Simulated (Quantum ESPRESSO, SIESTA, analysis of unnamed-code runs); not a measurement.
# MgF2 (P4_2/mnm):H_i (bond centre, by F), a ladder of methods on one cell (SIESTA), part 2 of 3

Question: at which Fermi levels does H_i (bond centre, by F) in MgF2 (P4_2/mnm) change its charge, and how much of the answer depends on the k-points? The model is a cell of 72 host atoms with 1 H put in.

SIESTA 5.4.2; SIESTA numerical-orbital DFT, PBEsol, DZP basis, PseudoDojo 0.4.1 potentials converted to PSML; charged supercells in a uniform background, point-charge correction with alignment at far sites; the defect is named by its starting site, which the atom put in leaves on relaxing, at some charges or all.

So far. Step 2 (Band edges): The gap at this level is 6.66 eV.

### Step 3. Relaxing each charge state

Level of this step: SIESTA numerical-orbital DFT, PBEsol, DZP basis, PseudoDojo 0.4.1 potentials converted to PSML; relaxation of all atoms of a defect supercell (SIESTA).

Each state starts from the atoms near the defect displaced at random, so that no symmetry of the ideal site is imposed. An odd electron count needs spin polarisation, and the total moment is held fixed to keep the state apart from its neighbours in spin. Charge 0 is shown in full.

defect.fdf

```
SystemName                      Mg24HF48
SystemLabel                     defect
NumberOfSpecies                 3
NumberOfAtoms                   73
%block ChemicalSpeciesLabel
  1   12 Mg
  2    9 F
  3    1 H
%endblock ChemicalSpeciesLabel
LatticeConstant                 1.0 Ang
%block LatticeVectors
     9.236844000     0.000000000     0.000000000
     0.000000000     9.236844000     0.000000000
     0.000000000     0.000000000     9.294456000
%endblock LatticeVectors
AtomicCoordinatesFormat         Fractional
%block AtomicCoordinatesAndAtomicSpecies
     0.250000000     0.250000000     0.166666667  1
     0.000000000     0.000000000     0.000000000  1
     0.347931610     0.347931610     0.000000000  2
     0.402068390     0.097931610     0.166666667  2
     0.152068390     0.152068390     0.000000000  2
     0.097931610     0.402068390     0.166666667  2
     0.249948650     0.250102818     0.505378338  1
     0.000000000     0.000000000     0.333333333  1
     0.350653341     0.344658941     0.330009886  2
     0.406670595     0.099394039     0.502430797  2
     0.152068390     0.152068390     0.333333333  2
     0.092660361     0.401061789     0.500704399  2
     0.250000000     0.250000000     0.833333333  1
     0.000000000     0.000000000     0.666666667  1
     0.352718654     0.347328889     0.669105560  2
     0.402068390     0.097931610     0.833333333  2
     0.152068390     0.152068390     0.666666667  2
     0.097931610     0.402068390     0.833333333  2
     0.248636827     0.753187951     0.162535461  1
     0.000000000     0.500000000     0.000000000  1
     0.347931610     0.847931610     0.000000000  2
     0.403031512     0.596913403     0.161470563  2
     0.152068390     0.652068390     0.000000000  2
     0.099487719     0.905913615     0.163210512  2
     0.245045912     0.748066698     0.498995793  1
     0.003141759     0.496274866     0.330991160  1
     0.353259733     0.846978696     0.333401860  2
     0.397769314     0.595004844     0.498508077  2
     0.150129588     0.647466278     0.335409237  2
     0.097074254     0.907339104     0.499118806  2
     0.250195964     0.754515551     0.836293644  1
    -0.003060350     0.503232468     0.669727690  1
     0.345497386     0.843100656     0.666860764  2
     0.405097405     0.596953821     0.837684629  2
     0.156756841     0.651384432     0.669268137  2
     0.099678371     0.900898639     0.838290620  2
     0.750000000     0.250000000     0.166666667  1
     0.500000000     0.000000000     0.000000000  1
     0.847931610     0.347931610     0.000000000  2
     0.902068390     0.097931610     0.166666667  2
     0.652068390     0.152068390     0.000000000  2
     0.597931610     0.402068390     0.166666667  2
     0.750000000     0.250000000     0.500000000  1
     0.499590761     0.003935590     0.337004398  1
     0.847931610     0.347931610     0.333333333  2
     0.902068390     0.097931610     0.500000000  2
     0.652068390     0.152068390     0.333333333  2
     0.593774478     0.401167172     0.503327048  2
     0.750000000     0.250000000     0.833333333  1
     0.500771288     0.000836938     0.671925966  1
     0.847931610     0.347931610     0.666666667  2
     0.902068390     0.097931610     0.833333333  2
     0.652068390     0.152068390     0.666666667  2
     0.597931610     0.402068390     0.833333333  2
     0.750000000     0.750000000     0.166666667  1
     0.500000000     0.500000000     0.000000000  1
     0.847931610     0.847931610     0.000000000  2
     0.902068390     0.597931610     0.166666667  2
     0.652068390     0.652068390     0.000000000  2
     0.597931610     0.902068390     0.166666667  2
     0.753128963     0.745744925     0.498821758  1
     0.497250068     0.501732368     0.337635297  1
     0.847931610     0.847931610     0.333333333  2
     0.907382711     0.598659493     0.500723420  2
     0.647741045     0.654308377     0.330990356  2
     0.594258666     0.898427526     0.501588620  2
     0.750000000     0.750000000     0.833333333  1
     0.497104161     0.495720510     0.665063661  1
     0.847931610     0.847931610     0.666666667  2
     0.902068390     0.597931610     0.833333333  2
     0.654930352     0.656621863     0.667276667  2
     0.597931610     0.902068390     0.833333333  2
     0.324799557     0.679165250     0.497898279  3
%endblock AtomicCoordinatesAndAtomicSpecies
%block kgrid.MonkhorstPack
    1   0   0  0.25
    0   1   0  0.25
    0   0   1  0.25
%endblock kgrid.MonkhorstPack
XC.Functional                   GGA
XC.Authors                      PBEsol
PAO.BasisSize                   DZP
PAO.EnergyShift                 0.005 Ry
Mesh.Cutoff                     300 Ry
Spin                            polarized
%block DM.InitSpin
    25   0.200
    27   0.200
    28   0.200
    35   0.200
    73   0.200
%endblock DM.InitSpin
Spin.Fix                        true
Spin.Total                      1.0
OccupationFunction              FD
ElectronicTemperature           0.01 eV
MaxSCFIterations                150
SCF.MustConverge                true
SCF.Mixer.Method                Pulay
SCF.Mixer.Weight                0.1
SCF.Mixer.History               10
SCF.DM.Tolerance                3.0e-4
SCF.H.Tolerance                 3.0e-3 eV
WriteForces                     true
Charge.Mulliken                 end
SaveRho                         true
SaveElectrostaticPotential      true
Charge.Hirshfeld                end
Charge.Voronoi                  end
MD.TypeOfRun                    Broyden
MD.Steps                        90
MD.MaxForceTol                  0.04 eV/Ang
MD.MaxDispl                     0.15 Ang
WriteCoorStep                   true
AtomCoorFormatOut               Fractional
```

Command:

```console
$ OMP_NUM_THREADS=1 siesta defect.fdf > defect.out
```

The program printed:

```text
Version         : 5.4.2

                           ***********************
                           *  WELCOME TO SIESTA  *
                           ***********************

[...]
reinit: Reading from file defect.fdf

reinit: -----------------------------------------------------------------------
reinit: System Name: Mg24HF48
reinit: -----------------------------------------------------------------------
reinit: System Label: defect
reinit: -----------------------------------------------------------------------

[...]
initatom: Reading input for the pseudopotentials and atomic orbitals ----------
Species number:   1 Atomic number:   12 Label: Mg
Species number:   2 Atomic number:    9 Label: F
Species number:   3 Atomic number:    1 Label: H

[... pseudopotential checks and orbital generation ...]

prinput: Basis input

PAO.BasisType split

%block ChemicalSpeciesLabel
    1   12 Mg                      # Species index, atomic number, species label
    2    9 F                       # Species index, atomic number, species label
    3    1 H                       # Species index, atomic number, species label
%endblock ChemicalSpeciesLabel

%block PAO.Basis                 # Define Basis set
# WARNING: This information might be incomplete!
Mg                    4                    # Species label, number of l-shells
 n=2   0   1                         # n, l, Nzeta
   2.491
   1.000
 n=3   0   2                         # n, l, Nzeta
   7.764      5.512
   1.000      1.000
 n=2   1   1                         # n, l, Nzeta
   2.793
   1.000
 n=3   1   1                         # n, l, Nzeta
   7.764
   1.000
F                     2                    # Species label, number of l-shells
 n=2   0   2                         # n, l, Nzeta
   3.462      2.100
   1.000      1.000
 n=2   1   2 P   1                   # n, l, Nzeta, Polarization, NzetaPol
   4.300      2.583
   1.000      1.000
H                     1                    # Species label, number of l-shells
 n=1   0   2 P   1                   # n, l, Nzeta, Polarization, NzetaPol
   5.796      3.744
   1.000      1.000
%endblock PAO.Basis

prinput: ----------------------------------------------------------------------

coor:   Atomic-coordinates input format  =     Fractional

[...]
siesta: System type = bulk

initatomlists: Number of atoms, orbitals, and projectors:     73   845   821

[... echo of the settings ...]

siesta: k-grid: Number of k-points = 1
siesta: k-points from Monkhorst-Pack grid
siesta: k-cutoff (effective) =     4.618 Ang
siesta: k-point supercell and displacements
siesta: k-grid:     1     0     0      0.250
siesta: k-grid:     0     1     0      0.250
siesta: k-grid:     0     0     1      0.250

diag: Algorithm                                     = D&C
diag: Absolute tolerance                            =  0.100E-15
diag: Orthogonalization factor                      =  0.100E-05

superc: Internal auxiliary supercell:     3 x     3 x     3  =      27
superc: Number of atoms, orbitals, and projectors:   1971  22815  22167

                     ====================================
                        Begin Broyden opt. move =      0
                     ====================================

[...]
superc: Internal auxiliary supercell:     3 x     3 x     3  =      27
superc: Number of atoms, orbitals, and projectors:   1971  22815  22167

outcell: Unit cell vectors (Ang):
        9.236844    0.000000    0.000000
        0.000000    9.236844    0.000000
        0.000000    0.000000    9.294456

outcell: Cell vector modules (Ang)   :    9.236844    9.236844    9.294456
outcell: Cell angles (23,13,12) (deg):     90.0000     90.0000     90.0000
outcell: Cell volume (Ang**3)        :    792.9964
[...]
Initializing Density Matrix...

[...]
DM filled with atomic data (user-defined):

InitMesh: MESH = 100 x 100 x 100 = 1000000
InitMesh: Mesh cutoff (required, used) =   300.000   319.929 Ry

[...]
iscf     Eharris(eV)        E_KS(eV)     FreeEng(eV)     dDmax     Ef_up Ef_dn(eV) dHmax(eV)
   scf:    1   -70833.939824   -70900.713098   -70900.713098  0.826653 -2.094904 -2.957842  8.675262
[...]
scf:    2   -70918.372524   -70909.951237   -70909.951237  0.094270 -2.242511 -3.465498  5.955094
[...]
scf:    3   -70928.597865   -70922.224274   -70922.224274  0.197998 -2.391583 -3.616402  2.937516
[...]
scf:    4   -70922.926851   -70922.683087   -70922.683087  0.045624 -1.832434 -2.663013  1.301054
[...]
scf:    5   -70922.748341   -70922.741198   -70922.741198  0.046697 -1.748883 -2.542324  0.894701
[...]
scf:    6   -70922.849581   -70922.810229   -70922.810229  0.024065 -1.766646 -2.527475  0.327465
[...]
scf:    7   -70922.813180   -70922.812606   -70922.812606  0.007019 -1.713031 -2.469257  0.064615
[...]
scf:    8   -70922.812956   -70922.812857   -70922.812857  0.002649 -1.672864 -2.418755  0.086447
[...]
scf:    9   -70922.812242   -70922.812922   -70922.812922  0.006196 -1.688218 -2.429781  0.135980
[...]
scf:   10   -70922.813344   -70922.813196   -70922.813196  0.001764 -1.664952 -2.402477  0.039358
[...]
spin moment: {S} , |S| = {        0.0        0.0    1.00000 }     1.00000

SCF Convergence by DM+H criterion
[...]
New DM after history re-use:

[...]
iscf     Eharris(eV)        E_KS(eV)     FreeEng(eV)     dDmax     Ef_up Ef_dn(eV) dHmax(eV)
   scf:    1   -70931.752875   -70931.753933   -70931.753933  0.001820 -4.226781 -3.840850  0.003144
[...]
scf:    2   -70931.753929   -70931.753933   -70931.753933  0.000141 -4.227175 -3.841278  0.004433
[...]
scf:    3   -70931.753936   -70931.753935   -70931.753935  0.000075 -4.226962 -3.841048  0.000889
     spin moment: {S} , |S| = {        0.0        0.0    1.00000 }     1.00000

SCF Convergence by DM+H criterion
[...]
SCF cycle converged after 3 iterations

[...]
siesta: E_KS(eV) =           -70931.7539

siesta: Atomic forces (eV/Ang):
     1   -0.001659   -0.001589   -0.000509
     2   -0.004639    0.002857   -0.000066
     3   -0.003564    0.001534   -0.000382
     4    0.002915    0.003640   -0.004441
     5   -0.016786    0.013288    0.000955
     6    0.007706    0.007852    0.002162
     7    0.004425    0.001914    0.000734
     8    0.000715   -0.002744   -0.000292
     9    0.003758   -0.003844   -0.001984
    10   -0.005717   -0.007445    0.001747
[...]
69   -0.004287    0.000812   -0.000490
    70   -0.001001   -0.000755    0.004046
    71   -0.005951    0.000585    0.002896
    72   -0.001552   -0.001418   -0.000395
    73    0.006433    0.001635   -0.036396
   Tot   -0.008595    0.000299    0.021526
   Max    0.036396
   Res    0.005251    sqrt( Sum f_i^2 / 3N )
   Max    0.036396    constrained

Stress tensor Voigt[x,y,z,yz,xz,xy] (kbar):      -22.34      -22.80      -13.44        0.17       -0.25       21.74
[...]
outcoor: Relaxed atomic coordinates (fractional):
    0.24995162    0.24990849    0.16674756   1       1  Mg
    0.00181333   -0.00173099    0.00023625   1       2  Mg
    0.34607328    0.35072777    0.00053560   2       3  F
    0.40311337    0.09927752    0.16459946   2       4  F
    0.15185372    0.15277720    0.00047724   2       5  F
    0.10109842    0.40544166    0.16792580   2       6  F
    0.25106441    0.25205339    0.50044820   1       7  Mg
   -0.00891573    0.00928080    0.32865073   1       8  Mg
    0.35422375    0.34154347    0.33041770   2       9  F
    0.40338337    0.10032253    0.50026739   2      10  F
    0.14834960    0.15672093    0.33332027   2      11  F
    0.09995323    0.40535950    0.50032397   2      12  F
    0.25000293    0.24986997    0.83445740   1      13  Mg
   -0.00888630    0.00925996    0.67190101   1      14  Mg
    0.35444797    0.34119658    0.67067230   2      15  F
    0.40311877    0.09914134    0.83596580   2      16  F
[...]
0.24972335    0.75030496    0.16932382   1      19  Mg
    0.00133607    0.50046037    0.00022559   1      20  Mg
[...]
0.21558287    0.78402181    0.50029184   1      25  Mg
   -0.00102228    0.50081228    0.33281231   1      26  Mg
[...]
0.49474886    0.50541207    0.00058790   1      56  Mg
[...]
0.74859708    0.74948432    0.50033825   1      61  Mg
    0.51714483    0.48302874    0.32602032   1      62  Mg
[...]
0.59526783    0.90054407    0.50026379   2      66  F
    0.75004846    0.74995364    0.83409549   1      67  Mg
    0.51752598    0.48263288    0.67551993   1      68  Mg
    0.84468689    0.85086521    0.66759449   2      69  F
    0.90006289    0.59635905    0.83577362   2      70  F
    0.65750064    0.64648068    0.66941468   2      71  F
    0.59463011    0.89870767    0.83250322   2      72  F
    0.34297072    0.65220575    0.49672319   3      73  H

[...]
siesta: Final energy (eV):
siesta:  Band Struct. =  -16652.465324
siesta:       Kinetic =   43408.001759
siesta:       Hartree =   22936.044206
[...]
siesta:         Exch. =  -11491.100341
siesta:         Corr. =    -766.297361
[...]
siesta:   Exch.-corr. =  -12257.397701
siesta:  Ion-electron =  -91146.081050
siesta:       Ion-ion =  -33872.321149
[...]
siesta:         Total =  -70931.753935
siesta:      Fermi_up =      -4.226962
siesta:      Fermi_dn =      -3.841048

siesta: Stress tensor (static) (eV/Ang**3):
siesta:    -0.013946    0.013568   -0.000157
siesta:     0.013568   -0.014230    0.000105
siesta:    -0.000157    0.000105   -0.008386

siesta: Cell volume =        792.996360 Ang**3

siesta: Pressure (static):
siesta:                Solid            Molecule  Units
siesta:           0.00013273          0.00013274  Ry/Bohr**3
siesta:           0.01218700          0.01218779  eV/Ang**3
siesta:          19.52573429         19.52699042  kBar

[...]
mulliken: Qtot =      289.000

[...]
mulliken: Qtot =      288.000

Mulliken Atomic Populations:
Atom #   charge [q] valence [e]      Sz [e]  Species
     1     1.199368    8.800632    0.000440  Mg
     2     1.211103    8.788897   -0.000737  Mg
     3    -0.599625    7.599625    0.000032  F
     4    -0.600276    7.600276    0.000305  F
     5    -0.600248    7.600248    0.000025  F
     6    -0.597374    7.597374    0.000127  F
     7     1.188444    8.811556   -0.000080  Mg
     8     1.207898    8.792102    0.002674  Mg
     9    -0.598074    7.598074    0.000600  F
    10    -0.594863    7.594863    0.000121  F
    11    -0.597717    7.597717    0.000046  F
    12    -0.592297    7.592297    0.000823  F
    13     1.199962    8.800038    0.000442  Mg
    14     1.207977    8.792023    0.002618  Mg
    15    -0.597825    7.597825    0.000568  F
    16    -0.600120    7.600120    0.000324  F
[...]
19     1.179751    8.820249    0.000848  Mg
    20     1.197983    8.802017    0.001076  Mg
[...]
25     1.101016    8.898984    0.161445  Mg
    26     1.194227    8.805773   -0.001640  Mg
[...]
56     1.202229    8.797771    0.002162  Mg
[...]
61     1.191266    8.808734   -0.000387  Mg
    62     1.225009    8.774991    0.011756  Mg
[...]
66    -0.591969    7.591969    0.000760  F
    67     1.198402    8.801598    0.000568  Mg
    68     1.227480    8.772520    0.009693  Mg
    69    -0.597517    7.597517    0.000043  F
    70    -0.600494    7.600494    0.000285  F
    71    -0.597635    7.597635    0.000543  F
    72    -0.597502    7.597502    0.000113  F
    73    -0.149861    1.149861    0.605418  H
 Total     0.000000                1.000000

[...]
Job completed
```

The steps and moves of this run count from the displaced start.

The steps of the relaxation (22 of 65):

| step | energy less that of the first step (eV) | largest force (eV/Å) |
| --- | --- | --- |
| 0 | 0.0000 | 31.0561 |
| 3 | -8.3226 | 1.0648 |
| 6 | -8.9401 | 1.0289 |
| 9 | -9.1707 | 1.1067 |
| 12 | -8.7729 | 0.5252 |
| 15 | -8.7807 | 0.9247 |
| 18 | -8.8906 | 0.1249 |
| 21 | -8.9292 | 0.0991 |
| 24 | -8.9441 | 0.1324 |
| 27 | -8.9477 | 0.1444 |
| 30 | -8.9460 | 0.1351 |
| 34 | -8.9450 | 0.1330 |
| 37 | -8.9413 | 0.1015 |
| 40 | -8.9406 | 0.0645 |
| 43 | -8.9428 | 0.0736 |
| 46 | -8.9418 | 0.0610 |
| 49 | -8.9415 | 0.0593 |
| 52 | -8.9418 | 0.0610 |
| 55 | -8.9410 | 0.0539 |
| 58 | -8.9414 | 0.0532 |
| 61 | -8.9419 | 0.0546 |
| 64 | -8.9407 | 0.0370 |

The atoms that moved most (Å):

| atom | dx | dy | dz | length |
| --- | --- | --- | --- | --- |
| F28 | 0.374 | -0.377 | 0.025 | 0.532 |
| Mg25 | -0.270 | 0.332 | 0.012 | 0.428 |
| H73 | 0.170 | -0.249 | -0.011 | 0.301 |
| Mg62 | 0.185 | -0.173 | -0.108 | 0.276 |
| Mg68 | 0.190 | -0.121 | 0.097 | 0.245 |
| F30 | -0.178 | 0.160 | 0.011 | 0.240 |
| F35 | -0.190 | 0.135 | -0.006 | 0.233 |
| F27 | -0.174 | 0.151 | -0.012 | 0.231 |

Neighbours of H73 at the end:

| atom | distance (Å) |
| --- | --- |
| F28 | 1.263 |
| Mg25 | 1.694 |
| F29 | 2.462 |
| F27 | 2.480 |
| F35 | 2.494 |
| F33 | 2.514 |
| Mg62 | 2.747 |
| Mg68 | 2.795 |

Energies on the run's own zero. States near gap, by row:

| spin | k | band | energy (eV) | filled by count |
| --- | --- | --- | --- | --- |
| up | 0 | 285 | -9.339 | 1 |
| up | 0 | 286 | -9.318 | 1 |
| up | 0 | 287 | -9.287 | 1 |
| up | 0 | 288 | -9.124 | 1 |
| up | 0 | 289 | -4.631 | 1 |
| up | 0 | 290 | -1.614 | 0 |
| up | 0 | 291 | -0.5001 | 0 |
| up | 0 | 292 | -0.4474 | 0 |
| up | 0 | 293 | -0.2007 | 0 |
| down | 0 | 284 | -9.353 | 1 |
| down | 0 | 285 | -9.332 | 1 |
| down | 0 | 286 | -9.309 | 1 |
| down | 0 | 287 | -9.274 | 1 |
| down | 0 | 288 | -9.117 | 1 |
| down | 0 | 289 | -2.761 | 0 |
| down | 0 | 290 | -1.486 | 0 |
| down | 0 | 291 | -0.4854 | 0 |
| down | 0 | 292 | -0.4411 | 0 |

Spin density in the ab plane at fractional z = 0.500, through the centre, with atoms of Mg and F and H within 0.45 Å of it.

Values in units of 1e-1 e/Å³, 13 rows by 16 columns, each cell a mean:
```
0.0 0.0 0.0 0.0 0.0 0.0 0.0 0.0 0.0 0.0 0.0 0.0 0.0 0.0 0.0 0.0
0.0 0.0 0.0 0.0 0.0 0.0 0.0 0.0 0.0 0.0 0.0 0.0 0.0 0.0 0.0 0.0
0.0 0.0 0.0 0.3 0.2 0.3 0.2 0.1 0.0 0.0 0.0 0.0 0.0 0.0 0.0 0.0
0.0 0.0 0.0 0.2 1.2 2.6 1.0 0.1 0.0 0.0 0.0 0.0 0.0 0.0 0.0 0.0
0.0 0.0 0.1 0.4 2.0 4.7 1.0 0.2 0.0 0.0 0.0 0.0 0.0 0.0 0.0 0.0
0.0 0.0 0.0 0.1 0.3 0.2 3.2 2.3 0.2 0.0 0.0 0.0 0.0 0.0 0.0 0.0
0.0 0.0 0.0 0.0 0.0 0.0 0.1 0.9 0.2 0.0 0.0 0.0 0.0 0.0 0.0 0.0
0.0 0.0 0.0 0.0 0.0 0.0 0.0 0.0 0.0 0.2 0.0 0.0 0.0 0.0 0.0 0.0
0.0 0.0 0.0 0.0 0.0 0.0 0.0 0.0 0.0 0.0 0.0 0.0 0.0 0.0 0.0 0.0
0.0 0.0 0.0 0.0 0.0 0.0 0.0 0.0 0.0 0.0 0.0 0.0 0.0 0.0 0.0 0.0
0.0 0.0 0.0 0.0 0.0 0.0 0.0 0.0 0.0 0.0 0.0 0.0 0.0 0.0 0.0 0.0
0.0 0.0 0.0 0.0 0.0 0.0 0.0 0.0 0.0 0.0 0.0 0.0 0.0 0.0 0.0 0.0
0.0 0.0 0.0 0.0 0.0 0.0 0.0 0.0 0.0 0.0 0.0 0.0 0.0 0.0 0.0 0.0
```
Columns run along a (9.2 Å), rows up along b (9.2 Å). Atoms in or near the plane, at fractional coordinates: Mg at (0.25, 0.25), F at (0.40, 0.10), F at (0.10, 0.41), Mg at (0.22, 0.78), F at (0.44, 0.55), F at (0.08, 0.92), Mg at (0.75, 0.24), F at (0.90, 0.10), F at (0.61, 0.39), Mg at (0.75, 0.75), F at (0.90, 0.60), F at (0.60, 0.90), H at (0.34, 0.65).

[end of part 2 of 3]

[Logs are printed without paths, hosts, clocks, repeated set-up lines and the standing remarks that a program may print on its own settings, such as how far it seeks lower states.]

[Hosts, paths, dates, database ids (printed as entryN), source tags and the programs' standing remarks are cut or masked in the printed files.]

[For some hosts the program warned that the k-mesh of the response run may be too coarse for force constants and the static dielectric constant; such warnings are not shown here.]

[Charge tables in the logs are Mulliken or Hirshfeld populations, whose sizes and signs can differ; where basis functions stand at a vacancy, SIESTA counts their charge against the missing atom's valence.]

[In relaxation paths of CP2K, step 0 can be the structure after the first move, since the trajectory file begins there, and the last row can be the final structure solved once more.]

[This study's Quantum ESPRESSO runs used version 7.5.]
